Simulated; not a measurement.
# InP (F-43m) under biaxial strain in the (001) plane

Wanted: the shifts of the zone-centre modes of InP (F-43m) with strain.

Main program and level: unnamed code; DFT r2SCAN, scalar-relativistic, plane waves, PAW; PAW set soft_1.

This is a report of a sequence of runs, with most program output left out.

The database entry behind the starting cell differs from later determinations by our own check (0.1 to 0.3 % short, probably kX units), so it need not match the best structure at ambient conditions.

In doubt: the program warns that the response may not be converged on this k-mesh (steps 4, 6, 8), which bears on the force constants and all frequencies.

**1. Starting point**

It takes space group F-43m (No. 216, cubic). Conventional cell: a = 5.861 Å, b = 5.861 Å, c = 5.861 Å, α = 90.00°, β = 90.00°, γ = 90.00°. P has 4 In at 2.54 Å nearest. Nearest to In lie 4 P at 2.54 Å. Farther neighbours are not listed.

Structure file:

```cif
data_structure
_symmetry_space_group_name_H-M 'P 1'
_symmetry_Int_Tables_number 1
_cell_length_a 4.1444
_cell_length_b 4.1444
_cell_length_c 4.1444
_cell_angle_alpha 60.000
_cell_angle_beta 60.000
_cell_angle_gamma 60.000
_cell_volume 50.33
loop_
_atom_site_label
_atom_site_type_symbol
_atom_site_fract_x
_atom_site_fract_y
_atom_site_fract_z
_atom_site_occupancy
P1 P 0.75000 0.75000 0.75000 1
In2 In 0.00000 0.00000 0.00000 1
```

**2. Bringing the structure to rest**

The cell and atoms are relaxed, since residual forces and stress would shift the frequencies.

The input, input.yaml:

```yaml
crystal:
  lattice:
    - [0.0, 2.9305, 2.9305]
    - [2.9305, 0.0, 2.9305]
    - [2.9305, 2.9305, 0.0]
  atoms:
    - { symbol: P, position: [0.75, 0.75, 0.75] }
    - { symbol: In, position: [0.0, 0.0, 0.0] }
kpoints:
  mp_grid: { grid: [8, 8, 8] }
hamiltonian:
  xc: r2scan
  pseudopotentials: { kind: paw, paw: { folder: soft_1 } }
scf:
  occupations: { method: gaussian, width: 0.02 }
output:
  forces: true
  stress: true
  eigenvalues: true
relax:
  adjacent_minimum: "off"
  f_tol: 0.005
  max_steps: 80
  cell: { stress_tol: 0.05 }
```

The run is started by

```console
$ dft run input.yaml --threads 4 --pin off --max-ram 10240MiB --backend cpu --events-out ev --progress --plain --runs-dir out
```

Elapsed: 11 s, on 4 threads of Arm Neoverse N1, shared host; peak memory 0.48 GiB; 41 s of CPU time.

Step by step:

```csv
step,energy less that of the first step (eV),largest force component (eV/Å),pressure (GPa),volume (Å³)
1,0.0000,0.0000,1.71,50.33
2,-0.0059,0.0000,-0.33,51.79
3,-0.0062,0.0000,-0.01,51.55
4*,-0.0063,0.0000,-0.01,51.55
```

Relaxation steps marked * repeat the geometry before them on a plane-wave basis chosen anew for their cell, so energy and pressure can jump there.

Forces are held to the 24 operations that the run works with; a distortion that breaks them can't arise in this run.

```csv
"conventional cell, symmetrised",before,after,change
a (Å),5.861,5.908,+0.8 %
b (Å),5.861,5.908,+0.8 %
c (Å),5.861,5.908,+0.8 %
volume (Å³/atom),25.17,25.77,+2.4 %
```

Final coordinates:

```
P In
1.0
     0.00000    2.95390    2.95390
     2.95390    0.00000    2.95390
     2.95390    2.95390    0.00000
P In
1 1
Cartesian
  4.4308 4.4308 4.4308
  0.0000 0.0000 0.0000
```

Numbers from this step:

| Quantity | Value |
| --- | --- |
| pressure | -0.01278 GPa |
| gap on the k-mesh | 1.022 eV |
| volume per atom | 25.77 Å³ |

In this step the volume went from 25.17 to 25.77 Å³/atom.

**3. Tight relaxation**

A first tight relaxation and response on 8×8×8 k points, not shown, drew a warning on the mesh, so the tight relaxation is repeated on 12×12×12 points.

input.yaml, the sections that differ from step 2:

```yaml
crystal:
  lattice:
    - [0.0, 2.9536702815, 2.9536702815]
    - [2.9536702815, 0.0, 2.9536702815]
    - [2.9536702815, 2.9536702815, 0.0]
  atoms:
    - { symbol: P, position: [0.75, 0.75, 0.75] }
    - { symbol: In, position: [0.0, 0.0, 0.0] }
kpoints:
  mp_grid: { grid: [12, 12, 12] }
scf:
  occupations: { method: fixed }
relax:
  adjacent_minimum: "off"
  f_tol: 0.001
  max_steps: 60
  cell: { stress_tol: 0.01 }
# hamiltonian, output: as in step 2
```

It took 13 s on 4 threads; peak memory 0.54 GiB; 49 s of CPU time.

Little changed from the start: no atom moved by 0.005 Å and no cell edge by 0.1 %.

Numbers from this step:

```
pressure          : 0.009859 GPa
gap on the k-mesh : 1.023 eV
```

The forces vanish by symmetry and the pressure is 0.010 GPa, within the tolerances set. The cell now holds 25.77 Å³/atom.

**4. Zone-centre response at rest**

The modes at rest are the reference of the series, and the response to a field gives the dielectric tensor and the Born charges.

Changes to input.yaml since step 3:

```diff
@@ -16,9 +16,6 @@
 output:
-  forces: true
-  stress: true
   eigenvalues: true
-relax:
-  adjacent_minimum: "off"
-  f_tol: 0.001
-  max_steps: 60
-  cell: { stress_tol: 0.01 }
+phonons:
+  method: dfpt
+  dielectric: true
+  rigid_motions: translations
```

It took 3.6 min on 4 threads; peak memory 1.9 GiB; 14 min of CPU time.

Numbers from this step:

* sum-rule residual before enforcement: 1.31e-4 eV/Å²
* miss of the charge sum rule: 8.80e-5 e
* estimated error of the dielectric tensor: 0.02907
* estimated error of the Born charges: 0.01372 e
* point group: -43m
* highest optical mode at the zone centre (no LO-TO term): 295.9 cm⁻¹
* lowest optical zone-centre mode: 295.9 cm⁻¹
* mean high-frequency dielectric constant: 9.739
* largest Born charge (third of the trace): -2.579 e
* mean static dielectric constant: 12.71
* top of the zone-centre spectrum with the field: 338.1 cm⁻¹

Without the LO-TO term. Patterns of degenerate modes are one choice out of their space. Modes at Γ, with each element's share of the kinetic energy:

```csv
mode,frequency (cm⁻¹),symmetry,P %,In %
1,0.0,acoustic,21,79
2,0.0,acoustic,21,79
3,0.0,acoustic,21,79
4,295.9,T2,79,21
5,295.9,T2,79,21
6,295.9,T2,79,21
```

Displacements in mode 6 (295.9 cm⁻¹), the largest set to 1:
```
P1   0.00  1.00 -0.08
In2  0.00 -0.27  0.02
```

Optical modes at the zone centre, without and with the macroscopic field of the longitudinal modes; each column is sorted by frequency, so a row need not hold one and the same mode. Modes with and without the field, by row:

```csv
rank among optical modes,no field (cm⁻¹),"q along (1, 0, 0) (cm⁻¹)"
1,295.9,295.9
2,295.9,295.9
3,295.9,338.1
```

Born charge (rows field, columns displacement) (e), principal values of the symmetric part by kind of site:

```csv
atom,atoms with these values,low,middle,high,mean
P1,1,-2.58,-2.58,-2.58,-2.58
In2,1,2.58,2.58,2.58,2.58
```

In full for In2:

```
2.58 0.00 0.00
0.00 2.58 0.00
0.00 0.00 2.58
```

High-frequency dielectric tensor:

```
9.74 0.00 0.00
0.00 9.74 0.00
0.00 0.00 9.74
```

Static dielectric tensor (ions relaxed, fixed cell):

```
12.71  0.00  0.00
 0.00 12.71  0.00
 0.00  0.00 12.71
```

Transverse modes. Lines of the infrared spectrum (strongest = 100):

```csv
position (cm⁻¹),label,relative intensity
296,T2,100
```

Before it was imposed, the acoustic sum rule was missed by 1.3e-4 eV/Å² and the charge sum rule by 8.8e-5 e. Small misses are needed for a sound result but don't prove that mesh and cutoff are converged. The lowest optical mode is real, 296 cm⁻¹.

The log warns of the k mesh: “the force constants stand on the 12×12×12 k-mesh, whose period is 11.37 times the interband length at k = (0.0000, 0.0000, 0.0000), direct gap 1.023 eV, under 14: take them and everything formed from them as unconverged”. So the frequencies of this run count as unconverged too.

**5. A member of the series: biaxial strain of +4 % in the (001) plane**

The cell takes a biaxial strain of +4 % in the (001) plane. The strained lengths are held, while the rest of the cell and the atoms relax.

The input, input.yaml:

```yaml
crystal:
  lattice:
    - [0.0, 3.0718170927, 2.8545645415]
    - [3.0718170927, 0.0, 2.8545645415]
    - [3.0718170927, 3.0718170927, 0.0]
  atoms:
    - { symbol: P, position: [0.75, 0.75, 0.75] }
    - { symbol: In, position: [0.0, 0.0, 0.0] }
  conventional_axes: [[-1, 1, 1], [1, -1, 1], [1, 1, -1]]
kpoints:
  mp_grid: { grid: [12, 12, 12] }
hamiltonian:
  xc: r2scan
  pseudopotentials: { kind: paw, paw: { folder: soft_1 } }
scf:
  occupations: { method: gaussian, width: 0.02 }
output:
  forces: true
  stress: true
  eigenvalues: true
relax:
  adjacent_minimum: "off"
  f_tol: 0.001
  max_steps: 60
  cell: { stress_tol: 0.01, fix: [a, b, gamma] }
```

The job ended after 51 s (4 threads; peak memory 0.63 GiB; 3.3 min of CPU time).

Step by step:

```csv
step,energy less that of the first step (eV),largest force component (eV/Å),pressure (GPa),volume (Å³)
1,0.0000,0.0000,-2.83,53.87
2,-0.0019,0.0000,-2.20,53.23
3,-0.0019,0.0000,-2.19,53.22
4*,-0.0018,0.0000,-2.19,53.22
```

Relaxation steps marked * repeat the geometry before them on a plane-wave basis chosen anew for their cell, so energy and pressure can jump there.

Forces are held to the 8 operations that the run works with; a distortion that breaks them can't arise in this run.

```csv
"conventional cell, symmetrised",before,after,change
a (Å),4.344,4.344,-0.0 %
b (Å),4.344,4.344,-0.0 %
c (Å),5.709,5.640,-1.2 %
volume (Å³/atom),26.94,26.61,-1.2 %
```

Final coordinates:

```xyz
2
Lattice="0.0000 3.0718 2.8200 3.0718 0.0000 2.8200 3.0718 3.0718 0.0000" Properties=species:S:1:pos:R:3 pbc="T T T"
P     4.6077    4.6077    4.2301
In    0.0000    0.0000    0.0000
```

This step gave:

```yaml
pressure: -2.187 GPa
gap_on_the_k_mesh: 0.5709 eV
volume_per_atom: 26.61 Å³
```

The forces vanish by symmetry.

**6. Zone-centre modes of the member: biaxial strain of +4 % in the (001) plane**

The zone-centre modes follow for biaxial strain of +4 % in the (001) plane, with the response to a field.

input.yaml, the sections that differ from step 5:

```yaml
crystal:
  lattice:
    - [0.0, 3.0718170927, 2.820039521]
    - [3.0718170927, 0.0, 2.820039521]
    - [3.0718170927, 3.0718170927, 0.0]
  atoms:
    - { symbol: P, position: [0.75, 0.75, 0.75] }
    - { symbol: In, position: [0.0, 0.0, 0.0] }
scf:
  occupations: { method: fixed }
output:
  eigenvalues: true
phonons:
  method: dfpt
  dielectric: true
  rigid_motions: translations
# kpoints, hamiltonian: as in step 5
# relax: removed
```

Run time: 14 min. Hardware: 4 threads; peak memory 3.4 GiB.

Numbers from this step:

```yaml
sum_rule_residual_before_enforcement: 1.21e-4 eV/Å²
miss_of_the_charge_sum_rule: 2.53e-4 e
estimated_error_of_the_dielectric_tensor: 0.03129
estimated_error_of_the_born_charges: 0.01385 e
point_group: -42m
highest_optical_mode_at_the_zone_centre_no_lo_to_term: 283.2 cm⁻¹
lowest_optical_zone_centre_mode: 276.3 cm⁻¹
mean_high_frequency_dielectric_constant: 10.40
largest_born_charge_third_of_the_trace: -2.650 e
mean_static_dielectric_constant: 13.78
top_of_the_zone_centre_spectrum_with_the_field: 328.4 cm⁻¹
```

Without the LO-TO term. Patterns of degenerate modes are one choice out of their space. The modes at Γ (shares of kinetic energy by element, %):

```csv
mode,frequency (cm⁻¹),symmetry,P %,In %
1,0.0,acoustic,21,79
2,0.0,acoustic,21,79
3,0.0,acoustic,21,79
4,276.3,B2,79,21
5,283.2,E,79,21
6,283.2,E,79,21
```

Transverse modes. Infrared lines, with heights relative to the strongest:

```csv
position (cm⁻¹),label,relative intensity
276,B2,38
283,E,100
```

Without the LO-TO term the lowest optical mode is real, 276 cm⁻¹, and the highest lies at 283.2 cm⁻¹.

The log warns of the k mesh: “the force constants stand on the 12×12×12 k-mesh, whose period is 10.26 times the interband length at k = (0.0000, 0.0000, 0.0000), direct gap 0.571 eV, under 14: take them and everything formed from them as unconverged”. So the frequencies of this run count as unconverged too.

**7. A member of the series: biaxial strain of -4 % in the (001) plane**

The cell takes a biaxial strain of -4 % in the (001) plane. The strained lengths are held, while the rest of the cell and the atoms relax.

The input, input.yaml:

```yaml
crystal:
  lattice:
    - [0.0, 2.8355234703, 3.048424552]
    - [2.8355234703, 0.0, 3.048424552]
    - [2.8355234703, 2.8355234703, 0.0]
  atoms:
    - { symbol: P, position: [0.75, 0.75, 0.75] }
    - { symbol: In, position: [0.0, 0.0, 0.0] }
  conventional_axes: [[-1, 1, 1], [1, -1, 1], [1, 1, -1]]
kpoints:
  mp_grid: { grid: [12, 12, 12] }
hamiltonian:
  xc: r2scan
  pseudopotentials: { kind: paw, paw: { folder: soft_1 } }
scf:
  occupations: { method: gaussian, width: 0.02 }
output:
  forces: true
  stress: true
  eigenvalues: true
relax:
  adjacent_minimum: "off"
  f_tol: 0.001
  max_steps: 60
  cell: { stress_tol: 0.01, fix: [a, b, gamma] }
```

It took 52 s on 4 threads; peak memory 0.62 GiB; 3.4 min of CPU time.

The steps of the relaxation:

```csv
step,energy less that of the first step (eV),largest force component (eV/Å),pressure (GPa),volume (Å³)
1,0.0000,0.0000,3.69,49.02
2,-0.0019,0.0000,2.72,49.57
3,-0.0019,0.0000,2.82,49.51
4*,-0.0020,0.0000,2.82,49.51
```

Relaxation steps marked * repeat the geometry before them on a plane-wave basis chosen anew for their cell, so energy and pressure can jump there.

The run keeps the 8 symmetry operations that it works with, so distortions that break them were not tested.

```csv
"conventional cell, symmetrised",before,after,change
a (Å),4.010,4.010,+0.0 %
b (Å),4.010,4.010,+0.0 %
c (Å),6.097,6.158,+1.0 %
volume (Å³/atom),24.51,24.76,+1.0 %
```

The relaxed structure:

```xyz
2
Lattice="0.0000 2.8355 3.0790 2.8355 0.0000 3.0790 2.8355 2.8355 0.0000" Properties=species:S:1:pos:R:3 pbc="T T T"
P     4.2533    4.2533    4.6186
In    0.0000    0.0000    0.0000
```

Numbers from this step:

- pressure: 2.819 GPa
- gap on the k-mesh: 1.064 eV
- volume per atom: 24.76 Å³

The forces vanish by symmetry.

The cell grew by 1.0 % in volume.

**8. Zone-centre modes of the member: biaxial strain of -4 % in the (001) plane**

The zone-centre modes follow for biaxial strain of -4 % in the (001) plane, with the response to a field.

input.yaml, the sections that differ from step 7:

```yaml
crystal:
  lattice:
    - [0.0, 2.8355234703, 3.0790462217]
    - [2.8355234703, 0.0, 3.0790462217]
    - [2.8355234703, 2.8355234703, 0.0]
  atoms:
    - { symbol: P, position: [0.75, 0.75, 0.75] }
    - { symbol: In, position: [0.0, 0.0, 0.0] }
scf:
  occupations: { method: fixed }
output:
  eigenvalues: true
phonons:
  method: dfpt
  dielectric: true
  rigid_motions: translations
# kpoints, hamiltonian: as in step 7
# relax: removed
```

The job ended after 13 min (4 threads; peak memory 3.3 GiB).

This step gave:

| Quantity | Value |
| --- | --- |
| sum-rule residual before enforcement | 3.52e-4 eV/Å² |
| miss of the charge sum rule | 0.003809 e |
| estimated error of the dielectric tensor | 0.02877 |
| estimated error of the Born charges | 0.01642 e |
| highest optical mode at the zone centre (no LO-TO term) | 318.1 cm⁻¹ |
| lowest optical zone-centre mode | 304.8 cm⁻¹ |
| mean high-frequency dielectric constant | 9.567 |
| largest Born charge (third of the trace) | -2.544 e |
| mean static dielectric constant | 12.33 |
| top of the zone-centre spectrum with the field | 363.7 cm⁻¹ |

Without the LO-TO term. Patterns of degenerate modes are one choice out of their space. Modes at Γ, with each element's share of the kinetic energy:

```csv
mode,frequency (cm⁻¹),symmetry,P %,In %
1,0.0,acoustic,21,79
2,0.0,acoustic,21,79
3,0.0,acoustic,21,79
4,304.8,E,79,21
5,304.8,E,79,21
6,318.1,B2,79,21
```

Transverse modes. Infrared lines, with heights relative to the strongest:

```csv
position (cm⁻¹),label,relative intensity
305,E,100
318,B2,64
```

Without the LO-TO term the lowest optical mode is real, 305 cm⁻¹, and the highest lies at 318.1 cm⁻¹.

The log warns of the k mesh: “the force constants stand on the 12×12×12 k-mesh, whose period is 11.14 times the interband length at k = (0.0000, 0.0000, 0.0000), direct gap 1.064 eV, under 14: take them and everything formed from them as unconverged”. So the frequencies of this run count as unconverged too.

**9. The series together**

The members are set side by side, also those not shown above.

Stress is positive in compression; energies are extrapolated to zero smearing, and E0 is that at rest; the axis is the normal of the plane; the edges not held and the atoms are relaxed in each cell. State of the crystal along the series:

```csv
strain (%),in-plane stress (GPa),free strain along [001] (%),E - E0 (meV/atom),gap on mesh (eV),ε∞ along the axis,"ε∞ across the axis, mean",ε0 along the axis,"ε0 across the axis, mean","largest Born charge in size, a third of the trace (e)","top mode with the field, highest of q along x, y and z (cm⁻¹)"
-4,4.229,4.245,26.14,1.064,9.926,9.388,12.98,12,2.544,363.7
-3,3.073,3.208,14.4,1.061,9.831,9.44,12.87,12.12,2.55,357.2
-2,1.986,2.158,6.276,1.053,9.768,9.517,12.78,12.28,2.558,350.8
-1,0.9647,1.092,1.543,1.04,9.737,9.617,12.73,12.48,2.567,344.4
0,0.009859,0,0,1.023,9.739,9.739,12.71,12.71,2.579,338.1
1,-0.898,-1.089,1.449,0.9041,9.783,9.888,12.74,12.99,2.594,335.9
2,-1.743,-2.211,5.701,0.7892,9.868,10.06,12.8,13.32,2.61,333.6
3,-2.536,-3.355,12.57,0.6782,10.01,10.26,12.91,13.69,2.629,331.1
4,-3.279,-4.524,21.88,0.5709,10.21,10.5,13.09,14.12,2.65,328.4
```

Without the LO-TO term; optical modes are counted from below at rest and tracked from member to member by their patterns, and modes that stay within 0.3 cm⁻¹ of each other stand once; labels, where given, are those at rest; the edges not held and the atoms are relaxed in each cell. Optical modes along the series:

```csv
strain (%),"optical mode 1 T2, singlet (cm⁻¹)","optical mode 2 T2, doublet (cm⁻¹)"
-4,318.1,304.8
-3,312.3,302.9
-2,306.7,300.8
-1,301.2,298.5
0,295.9,295.9
1,290.8,293.1
2,285.8,290
3,280.9,286.7
4,276.3,283.2
```

Value and slope at zero strain of a cubic (a lower polynomial where under five rows exist) through the rows within 2 % of rest. Slopes at rest:

```csv
mode,frequency (cm⁻¹),shift per percent of strain (cm⁻¹),shift per GPa of compressive stress (cm⁻¹)
"optical mode 1 T2, singlet",295.9,-5.22,5.61
"optical mode 2 T2, doublet",295.9,-2.72,2.92
```

**10. Summary of results**

| Quantity | Value |
| --- | --- |
| members | 9 |
| highest optical mode at the zone centre (no LO-TO term), at rest | 295.9 cm⁻¹ |
| biaxial modulus in the (001) plane | 93.1 GPa |
| optical mode 1 T2, singlet, shift per percent | -5.22 cm⁻¹ |
| optical mode 2 T2, doublet, shift per percent | -2.72 cm⁻¹ |

The stress changes by 0.93 GPa for each percent, a biaxial modulus of 93 GPa in the (001) plane. For each percent the free edge responds with -1.09 %. The strain lowers the symmetry: the level at 295.9 cm⁻¹ splits, into 318.1 and 304.8 cm⁻¹ at -4 %. The fastest shift in the table of slopes is -5.2 cm⁻¹ for each percent (optical mode 1 T2, singlet), or 5.6 cm⁻¹ for each GPa of compressive stress. For small strain, the measured shift of a line that Raman or infrared light can see, divided by its slope, estimates the stress, if the state of stress is of this kind. For infrared-active modes these slopes hold for the transverse lines; longitudinal ones carry the field and shift otherwise. With the field response the log warns that the k mesh is coarse for the force constants too, so the frequencies are to be taken as unconverged. These are harmonic frequencies at zero temperature: anharmonic shifts, linewidths and thermal expansion are left out. The PAW files were made for PBE; the program adapts parts of them to the functional of the run, but their partial waves stay those of PBE, an approximation that was not tested in this session. Only the zone centre was solved, so an instability at another wavevector cannot show here.

[Logs are printed without paths, hosts, clocks, repeated set-up lines and the standing remarks that a program may print on its own settings, such as how far it seeks lower states.]

[Hosts, paths, dates, database ids (printed as entryN), source tags and the programs' standing remarks are cut or masked in the printed files.]
